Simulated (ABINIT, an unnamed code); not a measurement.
# Do two plane-wave codes agree on KMgF3 (Pm-3m)?, part 2 of 2

At matched settings, how closely do two programs agree for KMgF3 (Pm-3m)?

ABINIT 10.8.3.22 (patched build) and the unnamed code; PBE and many-body steps on it, plane waves. Known limits of the many-body steps: not at the basis limit; coarse k mesh.

So far. Step 3 (Screening, 2×2×2 mesh, 61 bands, screening to 114.3 eV): Local fields lower ε∞ by 6 %. On a Γ-centred mesh this coarse the value itself is usually too large, while a short band sum pulls it down. Step 4 (ABINIT, norm-conserving, Godby-Needs plasmon pole): The gap on the mesh goes from 7.35 eV to 11.13 eV, a correction of +3.78 eV.

### 6. ABINIT, norm-conserving, contour deformation

This step: G0W0 on PBE, plane waves, norm-conserving pseudopotentials.

Input file run.abi:

```
acell 3*1.0 Angstrom
rprim 
  3.985900000000 0.000000000000 0.000000000000
  0.000000000000 3.985900000000 0.000000000000
  0.000000000000 0.000000000000 3.985900000000
ntypat 3
znucl 19 12 9
natom 5
typat 1 2 3 3 3
xred 
  0.500000000000 0.500000000000 0.500000000000
  0.000000000000 0.000000000000 0.000000000000
  0.500000000000 0.000000000000 0.000000000000
  0.000000000000 0.500000000000 0.000000000000
  0.000000000000 0.000000000000 0.500000000000
pp_dirpath "pseudos"
pseudos "K.upf, Mg.upf, F.upf"
ecut 38
ngkpt 2 2 2
nshiftk 1
shiftk 0 0 0
kptopt 1
chksymbreak 0
istwfk *1
occopt 1
irdwfk 1
optdriver 4
nband 61
gwcalctyp 2
ecutsigx 38
symsigma 1
nkptgw 2
kptgw 
  0.5000000000 0.5000000000 0.5000000000
  0.0000000000 0.0000000000 0.0000000000
bdgw 
  18 23
  18 23
ecuteps 4.2
irdscr 1
indata_prefix "in"
outdata_prefix "out"
tmpdata_prefix "tmp"
```

Launch:

```
abinit run.abi > log
```

Numbers of over 12 decimals in the logs are rounded to 6 here.

The program printed:

```text
.Version 10.8.3.22 of ABINIT. v10.8.2 released Aug 2026.

 Symmetries : space group Pm -3 m (#221); Bravais cP (primitive cubic)
[... echo of the input left out ...]
== DATASET  1 ==================================================================
-   mpi_nproc: 1, omp_nthreads: -1 (-1 if OMP is not activated)

--- !DatasetInfo
iteration_state: {dtset: 1, }
dimensions: {natom: 5, nkpt: 4, mband: 61, nsppol: 1, nspinor: 1, nspden: 1, mpw: 4801, }
cutoff_energies: {ecut:  38.0, pawecutdg:  -1.0, }
electrons: {nelect:   4.00000000E+01, charge:   0.00000000E+00, occopt:   1.00000000E+00, tsmear:   1.00000000E-02, }

 SIGMA: Calculation of the GW corrections

 Based on a program developped by R.W. Godby, V. Olevano, G. Onida, and L. Reining.
 Incorporated in ABINIT by V. Olevano, G.-M. Rignanese, and M. Torrent.
.Using double precision arithmetic ; gwpc =  8

[... cell and pseudopotentials left out ...]
--------------------------------------------------------------------------------

 ==== K-mesh for the wavefunctions ====
 Number of points in the irreducible wedge :     4
[... list of points left out ...]
 Together with 48 symmetry operations and time-reversal symmetry
 yields     8 points in the full Brillouin Zone.

 ==== Q-mesh for screening function ====
 Number of points in the irreducible wedge :     4
[... list of points left out ...]
 Together with 48 symmetry operations and time-reversal symmetry
 yields     8 points in the full Brillouin Zone.

 vcoul_init : cutoff-mode = AUXILIARY_FUNCTION
 q-points for optical limit:   1
     1)      0.000010    0.000020    0.000030
 setmesh: FFT mesh size selected  =    45x   45x   45
          total number of points  =        91125

 Number of electrons calculated from density =   40.0000; Expected =   40.0000
[...]
number of omega for Sigma on real axis              0
 max omega for Sigma on real axis  [eV]           0.00
 zcut for avoiding poles [eV]                     0.10

 EPSILON^-1 parameters (SCR file):
 dimension of the eps^-1 matrix on file            179
 dimension of the eps^-1 matrix used               179
 number of plane-waves for wavefunctions          4801
 number of bands                                    61
 number of q-points in IBZ                           4
 number of frequencies                              24
 number of real frequencies                         16
 number of imag frequencies                          8

 matrix elements of self-energy operator (all in [eV])

 Perturbative Calculation

--- !SelfEnergy_ee
iteration_state: {dtset: 1, }
kpoint     : [   0.500,    0.500,    0.500, ]
spin       : 1
KS_gap     :   10.483
QP_gap     :   15.158
Delta_QP_KS:    4.675
data: !SigmaeeData |
     Band     E0 <VxcDFT>   SigX SigC(E0)      Z dSigC/dE  Sig(E)    E-E0       E
       18   0.825 -22.989 -30.354   5.034   0.817  -0.225 -24.892  -1.903  -1.078
       18   0.000   0.000   0.000   0.000   0.000   0.000   0.000   0.000   0.000
       19   0.825 -22.989 -30.354   5.034   0.817  -0.225 -24.892  -1.903  -1.078
[...]
--- !SelfEnergy_ee
iteration_state: {dtset: 1, }
kpoint     : [   0.000,    0.000,    0.000, ]
spin       : 1
KS_gap     :    7.679
QP_gap     :   11.473
Delta_QP_KS:    3.794
data: !SigmaeeData |
     Band     E0 <VxcDFT>   SigX SigC(E0)      Z dSigC/dE  Sig(E)    E-E0       E
[...]
23  10.942 -10.106  -4.678  -2.541   0.895  -0.117  -7.522   2.584  13.526
       23   0.000   0.000   0.000  -0.000   0.000   0.000  -0.000  -0.000  -0.000

== END DATASET(S) ==============================================================
================================================================================

 -outvars: echo values of variables after computation  --------
           etotal      0.0000000000E+00
            nband          61
             nkpt           4
          spgroup         221
 [... the other variables as echoed above ...]

 Calculation completed.
```

Numbers from this step:

| Property | Result |
| --- | --- |
| G0W0 gap on the points computed | 11.11 eV |
| starting gap on the mesh | 7.354 eV |
| k of the valence top | 0.5, 0.5, 0.5 |
| k of the conduction bottom | 0, 0, 0 |
| Z at the valence top | 0.817 |
| Z at the conduction bottom | 0.894 |
| least direct G0W0 gap on the computed points | 11.47 eV |

Against G0W0 in ABINIT (2×2×2 mesh, 61 bands, screening to 114.3 eV, Godby-Needs plasmon pole), the gap moves by −0.021 eV.

### 7. The unnamed code, norm-conserving, Godby-Needs plasmon pole

This step: unnamed code; G0W0 on PBE, plane waves, norm-conserving pseudopotentials.

Now the one-shot GW correction: screening in the RPA, then the self-energy of the levels asked for.

Input file input.yaml:

```yaml
crystal:
  lattice:
    - [3.9859, 0.0, 0.0]
    - [0.0, 3.9859, 0.0]
    - [0.0, 0.0, 3.9859]
  atoms:
    - { symbol: K, position: [0.5, 0.5, 0.5] }
    - { symbol: Mg, position: [0.0, 0.0, 0.0] }
    - { symbol: F, position: [0.5, 0.0, 0.0] }
    - { symbol: F, position: [0.0, 0.5, 0.0] }
    - { symbol: F, position: [0.0, 0.0, 0.5] }
kpoints:
  mp_grid: { grid: [2, 2, 2] }
hamiltonian:
  xc: pbe
  pseudopotentials: { kind: nc, accuracy: standard }
scf:
  occupations: { method: fixed }
gw:
  n_empty_bands: 41
  ecut_chi: 114.29
  qp_bands: [v2, c2]
  qp_kpoints: [[0.5, 0.5, 0.5], [0.0, 0.0, 0.0]]
  screening: { model: godby_needs }
  pair_densities: pseudo
  plasmon_pole_fit_frequency: 29.5119
basis:
  ecutwfc: 1034.03
```

Launch:

```
dft run input.yaml --threads 1 --pin off --max-ram 1382MiB --backend cpu --events-out ev --progress --plain --runs-dir out
```

The program printed:

```text
Warning: basis.ecutwfc = 1034.03 eV is below the records' recommended 1142.878222 eV, and the density's cutoff is lower with it unless basis.ecutrho_ratio is high enough to keep the records' density cutoff: compare with a run at a higher cutoff
Engine: dft, aarch64-unknown-linux-gnu
Pseudopotentials: kind: nc
Pseudopotential: K, nc, valence charge 9, recommended cutoff 1006.821291 eV (normal), K.nc.paw (PseudoDojo's, or run here from an input of PseudoDojo's; its table is named by hamiltonian.pseudopotentials.accuracy)
Pseudopotential: Mg, nc, valence charge 10, recommended cutoff 1142.878222 eV (normal), Mg.nc.paw (PseudoDojo's, or run here from an input of PseudoDojo's; its table is named by hamiltonian.pseudopotentials.accuracy)
Pseudopotential: F, nc, valence charge 7, recommended cutoff 1142.878222 eV (normal), F.nc.paw (PseudoDojo's, or run here from an input of PseudoDojo's; its table is named by hamiltonian.pseudopotentials.accuracy)
Functional definition: PBE
  parameter kappa = 0.804
  parameter beta = 0.066725
  exchange = pbe_x(kappa = kappa, mu = beta*pi^2/3)
  correlation = pbe_c(beta = beta)
Crystal: 5 atoms, lattice volume = 63.326 Å³
Basis set: ecut = 1034.03 eV, 4801 PW (Γ)
Bands: 25, of which v1, the nominal top of the filled ones, is band 20 counted from 1 (19 counted from 0)
Symmetry: 48 space group operations
Space group: Pm-3m (ITA 221), of the structure as read, at distance tolerance 4.0e-5 Å
k-points: 4 of 8
Non-local potential: K, projectors of the file, l = 0: 2, l = 1: 2, l = 2: 2
Non-local potential: Mg, projectors of the file, l = 0: 2, l = 1: 2
Non-local potential: F, projectors of the file, l = 0: 2, l = 1: 2, l = 2: 1
Initial density: superposition of atomic densities (chi_scale 0.1, normalization cell, long waves kept (reshape's long-wave potential 0.00 eV rms))
Initial wavefunctions: pseudopotential atomic-orbital guess
Functional: x = pbe(κ = 0.804, μ = 0.219515), c = pbe(β = 0.066725)
SCF iter   1: F=—  HF=-4460.257838 eV  |F-HF|=—  |Δ(HF+E_count)|=         —  Δρ=1.47e-1  dr2=9.98e0  ethr=3.10e-3  ⟨swp⟩=7.8  Hψ=469  notcnv=0  defer=10
preconditioner: auto → Resta (q_TF=auto, 2.527 Å⁻¹)  ε∞=3.5  [insulator: Δε(μ)=5.017 eV  Ē_g=16.108 eV  n_scr=18 (ndim 8)  ℏωp=25.6 eV  f_vac=0.000  ε∞_Penn≈3.5]
SCF iter   2: F=—  HF=-4456.751602 eV  |F-HF|=—  |Δ(HF+E_count)|=    3.51e0  Δρ=4.45e-2  dr2=1.20e0  ethr=3.10e-3  ⟨swp⟩=4.8  Hψ=254  notcnv=0  defer=10
SCF iter   3: F=—  HF=-4456.247378 eV  |F-HF|=—  |Δ(HF+E_count)|=   5.04e-1  Δρ=1.82e-2  dr2=2.37e-1  ethr=3.01e-3  ⟨swp⟩=3.2  Hψ=207  notcnv=0  defer=9
SCF iter   4: F=—  HF=-4456.168512 eV  |F-HF|=—  |Δ(HF+E_count)|=   7.89e-2  Δρ=6.05e-3  dr2=1.43e-2  ethr=5.93e-4  ⟨swp⟩=3.8  Hψ=197  notcnv=0  defer=11
SCF iter   5: F=—  HF=-4456.172352 eV  |F-HF|=—  |Δ(HF+E_count)|=   3.84e-3  Δρ=8.19e-4  dr2=3.02e-4  ethr=3.58e-5  ⟨swp⟩=2.5  Hψ=163  notcnv=0  defer=11
SCF iter   6: F=—  HF=-4456.172536 eV  |F-HF|=—  |Δ(HF+E_count)|=   1.84e-4  Δρ=1.45e-4  dr2=7.69e-6  ethr=7.55e-7  ⟨swp⟩=2.0  Hψ=165  notcnv=0  defer=10
SCF iter   7: F=—  HF=-4456.172542 eV  |F-HF|=—  |Δ(HF+E_count)|=   6.17e-6  Δρ=2.89e-5  dr2=3.21e-7  ethr=1.92e-8  ⟨swp⟩=2.2  Hψ=174  notcnv=0  defer=10
SCF iter   8: F=-4456.172542 eV  HF=-4456.172542 eV  |F-HF|=1.50e-9  |Δ(HF+E_count)|=   1.18e-7  Δρ=2.51e-6  dr2=5.01e-9  ethr=2.50e-10  ⟨swp⟩=13.5  Hψ=505  notcnv=0
SCF 1 converged in 8 iterations: F = -4456.172542 eV  dr2 = 5.01e-9
NSCF: frozen V_eff on 4 k-points
G₀W₀ screening: q 1/4
[... further progress lines ...]
SCF converged after 8 iterations
Free energy (F): -4456.172542 eV
Harris-Foulkes:  -4456.172542 eV  (|F-HF|=1.50e-9)
Internal energy: -4456.172542 eV  (E = F + TS)
E sigma→0 (E₀):  -4456.172542 eV
Fermi energy:    2.888452 eV
--- Per-component energies (eV) ---
  E_band       = -498.705973
  E_kinetic    = 2537.285258
  E_local      = -4175.084011  (includes V_loc(G=0)·N_el)
  E_nonlocal   = -591.573245
  E_hartree    = 1343.301306
  E_xc         = -848.464295
  E_vxc        = -955.939270  (∫ρ·V_xc dr)
  E_ewald      = -2721.637555
  E_smearing   = -0.000000  (= −TS)
  E_closure    = -0.000000  (closes the sum)
  Σ components = -4456.172542   (vs F -4456.172542, Δ=0.00e0)
--- Band table (eV) ---
  k-point 0: bands = [... 16 lower, 2.2680, 2.5624, 2.5624, 2.5624, 10.2369, 12.9975, 12.9975, 15.1262, ... 1 higher]
  k-point 1: bands = [... 16 lower, 2.0350, 2.0350, 2.3580, 2.3580, 13.0292, 13.3721, 14.0175, 15.6709, ... 1 higher]
  k-point 2: bands = [... 16 lower, 1.8574, 2.0019, 2.0019, 2.8680, 13.8217, 14.5874, 15.5470, 15.5470, ... 1 higher]
  k-point 3: bands = [... 16 lower, 1.7703, 2.8885, 2.8885, 2.8885, 13.3649, 13.3649, 13.3649, 16.8645, ... 1 higher]
--- G₀W₀: ω_p = 29.5119 eV, 8 q-points, 41 empty bands' worth ---
  eigenvalues of the whole cell's RPA ε∞ on this k-mesh (on a slab, of 1 + 4πα/V) = 2.0158, 2.0158, 2.0158; static W/v taken at q = 0 is 0.496070
  GN-PPA: 38064/233141 pairs with Re ω̃² < 0 across q-mesh
  bands read: the sum over 61 bands ends inside a degenerate multiplet in 2 slots, whose members it reads at an even weight; the widest, k=2: bands 61 to 62 (counted from 1) at 1/2 each
    ik  band        ε_KS         Σx   Σc(E_QP)       V_xc       Z   E_QP_lin       E_QP  E_QP is
     0    19      2.5624   -30.6288     5.5790   -22.8072  0.8267     0.2927     0.3198  root
     0    20      2.5624   -30.6288     5.5790   -22.8072  0.8267     0.2927     0.3198  root
     0    21     10.2369    -6.0215    -2.9809   -10.7176  0.8944    11.9613    11.9521  root
     0    22     12.9975    -4.6798    -2.9748   -10.1089  0.8974    15.4723    15.4518  root
     3    19      2.8885   -30.8707     5.6807   -22.9866  0.8250     0.6594     0.6851  root
     3    20      2.8885   -30.8707     5.6807   -22.9866  0.8250     0.6594     0.6851  root
     3    21     13.3649    -5.6354    -3.0516   -11.3166  0.8943    16.0179    15.9945  root
     3    22     13.3649    -5.6354    -3.0516   -11.3166  0.8943    16.0179    15.9945  root
```

Run time: 5.8 s. Hardware: 1 thread; peak memory 0.34 GiB.

Reading the cycles: dr2 is the Hartree energy of the density residual (eV), the measure of convergence; HF is the Harris–Foulkes estimate of the energy, which meets the free energy F at convergence.

This step gave:

```yaml
g0w0_gap_on_the_points_computed: 11.27 eV
starting_gap_on_the_mesh: 7.348 eV
z_at_the_valence_top: 0.8250
z_at_the_conduction_bottom: 0.8944
k_of_the_valence_top: -0.5, -0.5, -0.5
k_of_the_conduction_bottom: 0, 0, 0
gap_by_the_linearised_equation: 11.30 eV
```

Against G0W0 in ABINIT (2×2×2 mesh, 61 bands, screening to 114.3 eV, Godby-Needs plasmon pole), the gap moves by +0.136 eV.

### 8. The unnamed code, PAW, contour deformation

This step: G0W0 on PBE, plane waves, PAW.

input.yaml, the sections that differ from step 7:

```yaml
hamiltonian:
  xc: pbe
gw:
  n_empty_bands: 41
  ecut_chi: 114.29
  qp_bands: [v2, c2]
  qp_kpoints: [[0.5, 0.5, 0.5], [0.0, 0.0, 0.0]]
  screening: { model: contour_deformation }
# crystal, kpoints, scf: as in step 7
# basis: removed
```

The program printed:

```text
[...]
Crystal: 5 atoms, lattice volume = 63.326 Å³
Basis set: ecut = 420 eV, 1237 PW (Γ)
Bands: 25, of which v1, the nominal top of the filled ones, is band 20 counted from 1 (19 counted from 0)
Symmetry: 48 space group operations
[...]
k-points: 4 of 8
[...]
SCF iter   1: F=—  HF=-5894.682155 eV  |F-HF|=—  |Δ(HF+E_count)|=         —  Δρ=4.78e-4  dr2=5.36e-5  ethr=1.77e-3  ⟨swp⟩=4.5  Hψ=420  notcnv=0  defer=9
[...]
SCF iter   6: F=-5894.681813 eV  HF=-5894.681813 eV  |F-HF|=8.28e-10  |Δ(HF+E_count)|=   1.99e-7  Δρ=2.62e-6  dr2=2.88e-9  ethr=1.45e-10  ⟨swp⟩=6.5  Hψ=428  notcnv=0
SCF 1 converged in 6 iterations: F = -5894.681813 eV  dr2 = 2.88e-9
[...]
NSCF: frozen V_eff on 4 k-points
G₀W₀ screening: q 1/4
[... further progress lines ...]
SCF converged after 6 iterations
Free energy (F): -5894.681813 eV
[...]
Internal energy: -5894.681813 eV  (E = F + TS)
E sigma→0 (E₀):  -5894.681813 eV
Fermi energy:    2.859747 eV
[...]
--- Band table (eV) ---
  k-point 0: bands = [... 16 lower, 2.2352, 2.5390, 2.5390, 2.5390, 10.1891, 12.9416, 12.9416, 15.0657, ... 1 higher]
  k-point 1: bands = [... 16 lower, 1.9998, 1.9998, 2.3318, 2.3318, 12.9854, 13.3311, 13.9684, 15.6285, ... 1 higher]
  k-point 2: bands = [... 16 lower, 1.8213, 1.9677, 1.9677, 2.8390, 13.7820, 14.5443, 15.5056, 15.5056, ... 1 higher]
  k-point 3: bands = [... 16 lower, 1.7518, 2.8597, 2.8597, 2.8597, 13.3145, 13.3145, 13.3145, 16.8131, ... 1 higher]
--- G₀W₀: contour deformation, 5 samples at zero and on the imaginary axis and 1 off it, 8 q-points, 41 empty bands' worth ---
[...]
0    19      2.5390   -31.9080     5.7463   -24.0028  0.8100     0.3378     0.3801  root
     0    20      2.5390   -31.9080     5.7463   -24.0028  0.8100     0.3378     0.3801  root
     0    21     10.1891    -7.0786    -2.9976   -11.9000  0.8874    12.0296    12.0128  root
     0    22     12.9416    -4.9785    -3.0433   -10.4662  0.8884    15.4204    15.3860  root
     3    19      2.8597   -32.1357     5.8559   -24.1496  0.8084     0.6882     0.7296  root
     3    20      2.8597   -32.1357     5.8559   -24.1496  0.8084     0.6882     0.7296  root
     3    21     13.3145    -6.1722    -3.1155   -11.9152  0.8855    15.9825    15.9420  root
     3    22     13.3145    -6.1722    -3.1155   -11.9152  0.8855    15.9825    15.9420  root
```

Run time: 2.5 s. Hardware: 1 thread; peak memory 0.31 GiB.

Numbers from this step:

```yaml
g0w0_gap_on_the_points_computed: 11.28 eV
starting_gap_on_the_mesh: 7.329 eV
z_at_the_valence_top: 0.8084
z_at_the_conduction_bottom: 0.8874
k_of_the_valence_top: -0.5, -0.5, -0.5
k_of_the_conduction_bottom: 0, 0, 0
gap_by_the_linearised_equation: 11.34 eV
```

Against G0W0 in ABINIT (2×2×2 mesh, 61 bands, screening to 114.3 eV, contour deformation), the gap moves by +0.173 eV.

### 9. The unnamed code, norm-conserving, contour deformation

This step: G0W0 on PBE, plane waves, norm-conserving pseudopotentials.

input.yaml, as its differences from that of step 8:

```diff
@@ -15,2 +15,3 @@
   xc: pbe
+  pseudopotentials: { kind: nc, accuracy: standard }
 scf:
@@ -23 +24,4 @@
   screening: { model: contour_deformation }
+  pair_densities: pseudo
+basis:
+  ecutwfc: 1034.03
```

The program printed:

```text
[...]
Crystal: 5 atoms, lattice volume = 63.326 Å³
Basis set: ecut = 1034.03 eV, 4801 PW (Γ)
Bands: 25, of which v1, the nominal top of the filled ones, is band 20 counted from 1 (19 counted from 0)
Symmetry: 48 space group operations
[...]
k-points: 4 of 8
[...]
0    21     10.2369    -6.0215    -2.9870   -10.7176  0.8875    11.9605    11.9460  root
     0    22     12.9975    -4.6798    -3.0060   -10.1089  0.8885    15.4541    15.4206  root
     3    19      2.8885   -30.8707     5.7239   -22.9866  0.8118     0.6859     0.7283  root
     3    20      2.8885   -30.8707     5.7239   -22.9866  0.8118     0.6859     0.7283  root
     3    21     13.3649    -5.6354    -3.0843   -11.3166  0.8856    16.0009    15.9618  root
     3    22     13.3649    -5.6354    -3.0843   -11.3166  0.8856    16.0009    15.9618  root
[key lines of the parts left out:]
SCF converged after 8 iterations
Free energy (F): -4456.172542 eV
Fermi energy:    2.888452 eV
```

Wall time 5.9 s (1 thread); peak memory 0.35 GiB.

This step gave:

```yaml
g0w0_gap_on_the_points_computed: 11.22 eV
starting_gap_on_the_mesh: 7.348 eV
k_of_the_valence_top: -0.5, -0.5, -0.5
k_of_the_conduction_bottom: 0, 0, 0
gap_by_the_linearised_equation: 11.27 eV
```

Against G0W0 in ABINIT (2×2×2 mesh, 61 bands, screening to 114.3 eV, contour deformation), the gap moves by +0.108 eV.

### 10. The runs together

Times are wall times on the hardware named with each run, good to a factor of about two. A run's time includes the screening step that it read.

| run | mesh | bands | screening cutoff (eV) | DFT gap (eV) | gap on the mesh (eV) | direct (eV) | ε∞ used | time |
| --- | --- | --- | --- | --- | --- | --- | --- | --- |
| ABINIT, norm-conserving, Godby-Needs plasmon pole | 2×2×2 | 61 | 114.3 | 7.354 | 11.131 | 11.495 | 2.01 | - |
| ABINIT, norm-conserving, contour deformation | 2×2×2 | 61 | 114.3 | 7.354 | 11.110 | 11.473 | 2.02 | - |
| unnamed code, norm-conserving, Godby-Needs plasmon pole | 2×2×2 | 61 | 114.29 | 7.348 | 11.267 | - | 2.02 | 5.8 s |
| unnamed code, PAW, contour deformation | 2×2×2 | 61 | 114.29 | 7.329 | 11.283 | - | 2.02 | 2.5 s |
| unnamed code, norm-conserving, contour deformation | 2×2×2 | 61 | 114.29 | 7.348 | 11.218 | - | 2.02 | 5.9 s |

### 11. What came out

```json
{
  "ABINIT, norm-conserving, Godby-Needs plasmon pole": "11.131 eV",
  "ABINIT, norm-conserving, contour deformation": "11.110 eV",
  "unnamed code, norm-conserving, Godby-Needs plasmon pole": "11.267 eV",
  "unnamed code, PAW, contour deformation": "11.283 eV",
  "unnamed code, norm-conserving, contour deformation": "11.218 eV",
  "known limits": "not at the basis limit; coarse k mesh"
}
```

**Reading.** The unnamed code, norm-conserving, Godby-Needs plasmon pole lies +0.136 eV from ABINIT, norm-conserving, Godby-Needs plasmon pole; the starts differ by −0.005 eV and the shifts by +0.141 eV. The unnamed code solves the quasiparticle equation for its root while ABINIT linearises it; linearised, the unnamed code gives 11.302 eV, +0.171 eV from ABINIT. The unnamed code, PAW, contour deformation lies +0.173 eV from ABINIT, norm-conserving, contour deformation; the starts differ by −0.024 eV and the shifts by +0.198 eV. The unnamed code solves the quasiparticle equation for its root while ABINIT linearises it; linearised, the unnamed code gives 11.341 eV, +0.231 eV from ABINIT. The unnamed code, norm-conserving, contour deformation lies +0.108 eV from ABINIT, norm-conserving, contour deformation; the starts differ by −0.005 eV and the shifts by +0.113 eV. The unnamed code solves the quasiparticle equation for its root while ABINIT linearises it; linearised, the unnamed code gives 11.275 eV, +0.165 eV from ABINIT. Rows with PAW differ in potentials and in the treatment of core-valence exchange; only pairs with norm-conserving files and the same frequency model test the programs themselves. The unnamed code builds its density on the GW mesh itself and its time holds the whole chain; ABINIT read a density from a denser mesh. Bands and cutoff are finite, so the gap is not at the basis limit. The miss can reach some tenths of an eV and take either sign; the mesh is an error of its own. In the G0W0 runs levels were corrected at 2 k points alone, so a gap called «on the mesh» is the least over those, and an edge elsewhere would be missed. Mesh or cutoff lie under what a gap needs, so these runs test behaviour and cost; their gaps are not to be quoted. The 2×2×2 mesh is coarse for this cell (its supercell is 8 Å along the shortest edge). The RPA ε∞ on it, from the PBE start, is 2.02; such meshes misread the long-range screening, most where the gap is narrow. This is the ideal cubic cell; many perovskites, halides above all, are cubic only on average, and local tilts or off-centring can widen the gap.

[Paths, hosts, dates, memory and timing lines, banners, echoed tables and standing remarks are left out of the program output.]

[Logs are printed without paths, hosts, clocks, repeated set-up lines and the standing remarks that a program may print on its own settings, such as how far it seeks lower states.]

[Runs of the session that timed out or met a known fault of the program may be left out.]

[Hosts, paths, dates, database ids (printed as entryN), source tags and the programs' standing remarks are cut or masked in the printed files.]

[G0W0 gaps are taken among the corrected bands and points alone; a level outside them can change the order at an edge.]

[Where the unnamed code stands beside ABINIT at settings called matched, ABINIT's density can come from a denser mesh and the files from another edition; pairs whose starting gaps differed by over 0.03 eV were left out, so agreement reads better than it is.]
